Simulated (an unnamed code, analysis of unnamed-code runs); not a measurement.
# TlF3 (Pnma), nudged elastic band: V_F hop (2.6 Å) (q = +1), part 2 of 5

How high is the barrier when F changes place in TlF3 (Pnma)? The case: V_F hop (2.6 Å), charge +1, in a cell of 64 host atoms with 1 F taken out.

unnamed code; plane-wave PAW DFT, PBEsol; nudged elastic band between two relaxed defect structures at fixed charge in a uniform background.

So far: Set-up; Relaxation of the start point, charge +1.

## Step 3: Relaxation of the end point, charge +1

Level of this step: plane-wave PAW DFT, PBEsol; relaxation of all atoms of a defect supercell at fixed charge in a uniform background (unnamed code).

The end point is relaxed in the same cell and settings, so that the two energies compare.

qp1.end/input.yaml reads:

```yaml
crystal:
  lattice:
    - [-5.86865202, 7.07798335, 4.89000727]
    - [5.86865202, -7.07798335, 4.89000727]
    - [5.86865202, 7.07798335, -4.89000727]
  atoms:
    - { symbol: Tl, position: [0.35526517, 0.29462098, 0.68935581] }
    - { symbol: Tl, position: [0.35526517, 0.79462098, 0.18935581] }
[... 10 atom lines left out ...]
    - { symbol: Tl, position: [0.14473483, 0.20537902, 0.31064419] }
[... 3 atom lines left out ...]
    - { symbol: F, position: [0.38423689, 0.24905045, 0.29663213] }
[... 3 atom lines left out ...]
    - { symbol: F, position: [0.295409, 0.410575, 0.54842] }
[... 3 atom lines left out ...]
    - { symbol: F, position: [0.11576311, 0.41239524, 0.36481356] }
[... 9 atom lines left out ...]
    - { symbol: F, position: [0.94235664, 0.08598591, 0.39362926] }
[... 2 atom lines left out ...]
    - { symbol: F, position: [0.44235664, 0.54872738, 0.85637074] }
[... 3 atom lines left out ...]
    - { symbol: F, position: [0.05764336, 0.95127262, 0.14362926] }
[... 3 atom lines left out ...]
    - { symbol: F, position: [0.05764336, 0.91401409, 0.60637074] }
    - { symbol: F, position: [0.55764336, 0.41401409, 0.60637074] }
[... 5 atom lines left out ...]
    - { symbol: F, position: [0.38423689, 0.08760476, 0.63518644] }
[... 6 atom lines left out ...]
    - { symbol: F, position: [0.11576311, 0.25094955, 0.70336787] }
[... 2 atom lines left out ...]
    - { symbol: F, position: [0.61576311, 0.75094955, 0.70336787] }
total_charge: 1
basis:
  ecutwfc: 420
  xc_grid: 2
hamiltonian:
  xc: pbesol
kpoints:
  mp_grid: { grid: [1, 1, 1] }
scf:
  occupations: { method: fixed }
  max_iter: 80
output:
  forces: true
relax:
  f_tol: 0.015
  max_steps: 70
  random_displacement: { amplitude: 0.03, seed: 9108 }
```

Run with:

```
$ dft run input.yaml --threads 8 --pin off --max-ram 14131MiB --backend cpu --events-out ev --progress --plain --runs-dir out
```

Numbers of over 12 decimals in the logs are rounded to 6 here.

What it wrote:

```text
[...]
Crystal: 63 atoms, lattice volume = 812.489 Å³
Basis set: ecut = 420 eV, 15917 PW (Γ), exchange–correlation on 144×144×144 points (8 copies of the dense FFT grid, shifted against one another)
Bands: 331, of which v1, the nominal top of the filled ones, is band 268 counted from 1 (267 counted from 0)
Symmetry: 1 space group operations
k-points: 1
[...]
SCF iter   1: F=—  HF=-218337.255350 eV  |F-HF|=—  |Δ(HF+E_count)|=         —  Δρ=1.32e-2  dr2=7.42e-1  ethr=1.77e-3  ⟨swp⟩=5.0  Hψ=958  notcnv=0  defer=61
[...]
SCF iter   8: F=-218337.047393 eV  HF=-218337.047389 eV  |F-HF|=3.35e-6  |Δ(HF+E_count)|=   3.54e-6  Δρ=1.35e-5  dr2=2.31e-6  ethr=1.05e-9  ⟨swp⟩=2.0  Hψ=1093  notcnv=0
SCF 1 converged in 8 iterations: F = -218337.047393 eV  dr2 = 2.31e-6
[...]
max |Σ_I F_I| component: 4.36e-5 eV/Å
--- Relaxed structure (9 steps of the walk, 9 accepted, 0 SCFs on fresh bases) ---
  F+E_penalty+E_count = -218338.11053601 eV   max|allowed force component| = 3.193e-3 eV/Å
  atoms:
    - { symbol: Tl, position: [0.370105, 0.321746, 0.704767] }
    - { symbol: Tl, position: [0.357811, 0.794627, 0.189214] }
[...]
- { symbol: Tl, position: [0.148784, 0.219049, 0.302307] }
[...]
- { symbol: F, position: [0.381129, 0.246457, 0.293663] }
[...]
- { symbol: F, position: [0.295447, 0.393879, 0.542941] }
[...]
- { symbol: F, position: [0.117177, 0.420903, 0.375436] }
[...]
- { symbol: F, position: [0.963719, 0.090940, 0.400796] }
[...]
- { symbol: F, position: [0.442042, 0.563708, 0.871780] }
    [... 8 atoms left out ...]
    - { symbol: F, position: [0.565154, 0.423226, 0.608746] }
    [... 5 atoms left out ...]
    - { symbol: F, position: [0.339439, 0.090295, 0.570933] }
    [... 6 atoms left out ...]
    - { symbol: F, position: [0.120669, 0.252939, 0.704786] }
    [... 3 atoms left out ...]
[key lines of the parts left out:]
SCF converged after 2 iterations
Free energy (F): -218338.110536 eV
Fermi energy:    4.184257 eV
```

The job ended after 23 s (8 threads of Arm Neoverse V2, shared host; peak memory 1.1 GiB).

The steps of the relaxation:

| step | energy less that of the first step (eV) | largest force component (eV/Å) |
| --- | --- | --- |
| 1 | 0.0000 | 1.1683 |
| 2 | -0.8225 | 0.6119 |
| 3 | -0.9883 | 0.2571 |
| 4 | -1.0513 | 0.0785 |
| 5 | -1.0626 | 0.0126 |
| 6 | -1.0626 | 0.0126 |
| 7 | -1.0629 | 0.0241 |
| 8 | -1.0631 | 0.0032 |
| 9 | -1.0631 | 0.0032 |

The atoms that moved most (Å, from the sites as typed, ahead of the random displacement, the mean shift of all atoms taken out):

| atom | dx | dy | dz | length |
| --- | --- | --- | --- | --- |
| F53 | -0.098 | -0.784 | 0.106 | 0.797 |
| Tl10 | -0.088 | 0.037 | -0.216 | 0.236 |
| F40 | 0.030 | 0.015 | -0.221 | 0.223 |
| Tl1 | 0.163 | 0.029 | 0.128 | 0.209 |
| F35 | -0.054 | 0.174 | 0.091 | 0.204 |
| F38 | 0.181 | 0.008 | -0.006 | 0.181 |
| F33 | -0.043 | -0.139 | 0.101 | 0.177 |
| Tl13 | 0.008 | -0.120 | 0.125 | 0.174 |

Neighbours of F21 at the end:

| atom | distance (Å) |
| --- | --- |
| Tl13 | 2.215 |
| Tl1 | 2.321 |
| Tl6 | 2.497 |
| F25 | 2.649 |
| F47 | 2.655 |
| F34 | 2.745 |
| F60 | 2.756 |
| F35 | 2.776 |

Numbers from this step:

| Item | Value |
| --- | --- |
| free energy | -218338.1105 eV |
| largest move from the ideal geometry of this structure, a common shift of the far atoms taken out | 0.8103 Å |

The relaxation gained 1.063 eV and ended with a largest force component of 0.0032 eV/Å. The end lies within 1 meV of the start.

[end of part 2 of 5]

[Logs are printed without paths, hosts, clocks, repeated set-up lines and the standing remarks that a program may print on its own settings, such as how far it seeks lower states.]

[Hosts, paths, dates, database ids (printed as entryN), source tags and the programs' standing remarks are cut or masked in the printed files.]
